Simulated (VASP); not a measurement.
# Absorption of ultraviolet light in a 30 nm film of zinc-blende ZnS: ray optics and interference

The designer of a thin ultraviolet detector needs to know how much of the incoming light the active film absorbs, and whether a coating is worth adding. Here the film is zinc-blende ZnS on a transparent substrate, lit at normal incidence. The substrate is taken as so thick that nothing returns from its far side.

| quantity | symbol | value | unit | origin |
| --- | --- | --- | --- | --- |
| residual pressure of the cell at this level | p | −0.10 | GPa | computed [1] |
| k-point mesh of the calculation | k | 11×11×11 | – | setting of the run |
| Lorentzian broadening of the spectrum | η | 0.1 | eV | setting of the run |
| least direct gap | E_g^dir | 2.735 | eV | computed [1] |
| photon energy | E | 3.917 | eV | chosen condition |
| ε₁ at that energy | ε_1 | 7.997 | – | computed [1] |
| ε₂ at that energy | ε_2 | 1.556 | – | computed [1] |
| film thickness | d | 30 | nm | chosen condition |
| refractive index of the substrate | n_s | 1.76 | – | chosen condition |

[1] Computed: VASP 6.6.1, plane waves and PAW, Kohn-Sham DFT, r2SCAN.

Constants: hc = 1239.8 eV nm.

The dielectric function is computed, not measured. Starting structures of one or more of the runs came from the Crystallography Open Database.

## A student's solution (contains an error)

The wavelength is

λ = hc/E = 1239.8 eV nm / 3.917 eV = 316.5 nm.

The modulus of the dielectric function is

|ε| = √(7.997² + 1.556²) = 8.147,

and the refractive index follows as

n = √[(|ε| + ε₁)/2] = √[(8.147 + 7.997)/2] = 2.841.

The imaginary part of ε describes the absorption, so its root is the extinction coefficient:

κ = √ε₂ = √1.556 = 1.247.

With α = 4πκ/λ the absorption depth 1/α is about 20 nm. The film is thicker than that, so most of the light that enters is absorbed in the first pass.

## Tutor: the root of a complex number

The wavelength and n are right; κ is not. The root of ε can't be taken part by part. Squaring N = n + iκ gives

ε₁ = n² − κ², ε₂ = 2nκ, |ε| = n² + κ².

The first and third relations give the student's formula for n. The second gives

κ = ε₂/(2n) = 1.556/(2 × 2.841) = 0.2738.

Putting n and κ back into ε₁ would have exposed the slip. The student's pair gives n² − κ² ≈ 8.1 − 1.6 = 6.5, where 8.0 is required; the corrected pair returns 8.0.

## Decay within the film

In a uniform medium the field of a plane wave varies as exp(2πiNz/λ). Its intensity therefore falls as exp(−4πκz/λ), and with 10⁷ nm in a centimetre

α = 4πκ/λ = 4π × 0.2738/316.5 nm × 10⁷ nm/cm = 1.09×10⁵ cm⁻¹.

The absorption depth 1/α is about 92 nm, three times the film thickness. One pass transmits

τ = exp(−αd) = exp(−1.09×10⁵ cm⁻¹ × 30×10⁻⁷ cm) = 0.721.

## Following the rays

Continuity of the tangential fields gives Fresnel's reflectivity, |(N₁ − N₂)/(N₁ + N₂)|². For the front and back faces:

R₁ = [(n − 1)² + κ²]/[(n + 1)² + κ²] = 3.464/14.83 = 0.234

R₂ = [(n − n_s)² + κ²]/[(n + n_s)² + κ²] = 1.244/21.24 = 0.0585

A single pass absorbs

A₁ = (1 − R₁)(1 − τ) = (1 − 0.234)(1 − 0.721) = 0.214.

Light reflected at the back crosses the film again, which adds the factor 1 + R₂τ. Each further round trip multiplies the intensity by R₁R₂τ². Summing the geometric series, with phases ignored and κ small beside n, gives

A = (1 − R₁)(1 − τ)(1 + R₂τ)/(1 − R₁R₂τ²) = 0.2227/0.9929 = 0.224.

## The quarter-wave coating

A lossless quarter-wave layer of index n_c makes the medium behind it look like one of index n_c²/N. For small κ this matches air when n_c² = n:

n_c = √2.841 = 1.69

d_c = λ/(4n_c) = 316.5 nm/(4 × 1.69) = 46.8 nm

The neglected κ leaves a front reflection of about (κ/2n)², or 0.002. The coating doesn't remove the light returned by the back face of so thin a film.

## Adding amplitudes

The film's optical thickness, in half wavelengths, is

2nd/λ = 2 × 2.841 × 30/316.5 = 0.539,

close to one quarter wave. A smooth film this thin needs the coherent sum. The amplitude coefficients are

r₁ = (1 − |ε| − 2iκ)/[(n + 1)² + κ²]

r₂ = (|ε| − n_s² + 2in_sκ)/[(n + n_s)² + κ²].

A round trip multiplies the amplitude by p (here not the pressure), whose modulus is exp(−4πκd/λ) and whose phase is 4πnd/λ in radians. Summing all round trips gives Airy's formula:

r = (r₁ + r₂p)/(1 + r₁r₂p), R = |r|²

T = n_s|t₁t₂|²|p|/|1 + r₁r₂p|², t₁ = 1 + r₁, t₂ = 1 + r₂

The table follows from n, κ, d and λ without rounding in between. Its last row holds R and T in the two columns, not the parts of a complex number.

amplitudes for the coherent sum: r = (r₁ + r₂p)/(1 + r₁r₂p), with R = ∣r∣², T = n_s∣t₁t₂∣²∣p∣/∣1 + r₁r₂p∣², t₁ = 1 + r₁, t₂ = 1 + r₂ (from n, κ, d and λ above):

| quantity | real part | imaginary part |
| --- | --- | --- |
| r₁ = (1 − N)/(1 + N) | −0.482 | −0.0369 |
| r₂ = (N − n_s)/(N + n_s) | 0.238 | 0.0454 |
| p = exp(4πiNd/λ) | −0.701 | −0.173 |
| R and T of the film | 0.366 | 0.455 |

What is neither reflected nor transmitted is absorbed:

A = 1 − 0.366 − 0.455 = 0.179.

| quantity | model | reference value | unit | model less reference |
| --- | --- | --- | --- | --- |
| absorbed share, all passes | 0.224 | 0.179 (a) | – | +0.0450 (+25 %) |
| absorbed share, single pass | 0.214 | 0.179 (a) | – | +0.0350 (+19.6 %) |
| front-face reflectivity, against the reflectance of the whole film | 0.234 | 0.366 (a) | – | −0.132 (−36 %) |

(a) Exact coherent solution for the same film (Airy's formula with the complex index).

The reference is the exact optical solution for the same film and the same constants, so the comparison tests the ray picture and not the computed ε. Interference lowers the absorbed share by 0.045, a fifth of the ray value. Adding the later passes as intensities moved the estimate away from the coherent result.

The cause is reflection. The real parts of r₁ and r₂ have opposite signs, and the near-quarter-wave path reverses the second, so the two reflections add. In ray optics the back face raises the reflectance above R₁ by about (1 − R₁)²R₂τ², or only 0.02; the coherent rise is 0.132. Of the light not reflected, the coherent film absorbs 0.179/(1 − 0.366) ≈ 0.28, the same as 1 − τ to two figures. The ray picture thus errs mainly by admitting too much light.

This also settles the question of the coating. A lossless layer on the front changes how much light is admitted, but not the share of the admitted light that the film absorbs. It can therefore raise the absorbed share from 0.18 to at most 0.28. The quarter-wave layer found above should come near that limit, since the light it still lets escape is mainly the weak return from the back face, about R₂τ² ≈ 0.03 by ray optics. For this film the coating is worth adding.

## What the miss says about ZnS

At this photon energy the computed crystal combines a high index with modest absorption. The high index gives a strong front reflection and makes 30 nm nearly a quarter wave; the modest κ lets the back reflection return with its phase still important. Near 56 nm, a half wave, the reflections would oppose each other and the ray estimate would tend to be too low.

For a real film the larger doubt lies in ε₂. The photon is 1.182 eV above the computed direct gap, but semilocal bands commonly place the edge of such a wide-gap semiconductor too low by something like 1 eV. The photon may therefore lie close to the real edge, or even below it. Moving the edge up would reduce ε₂ here, while the missing excitons would strengthen absorption near the edge. Since the absorbed share of this thin film grows almost in proportion to ε₂, that doubt can outweigh the interference correction. A measured n and κ for the actual film should replace the computed pair before a detector is designed.

Wall times in the study that this comes from, which may hold more runs than are used here (VASP, r2SCAN, ZnS, 2 atoms, cutoff 400 eV), all on 2 MPI ranks of AMD EPYC 7R43 (Zen 3), shared host:

| run | k-mesh | runs | wall time |
| --- | --- | --- | --- |
| cell relaxation | 7×7×7 | 2 | 41 s to 1.9 min each |
| SCF and optical response | 11×11×11 | 1 | 3 min |
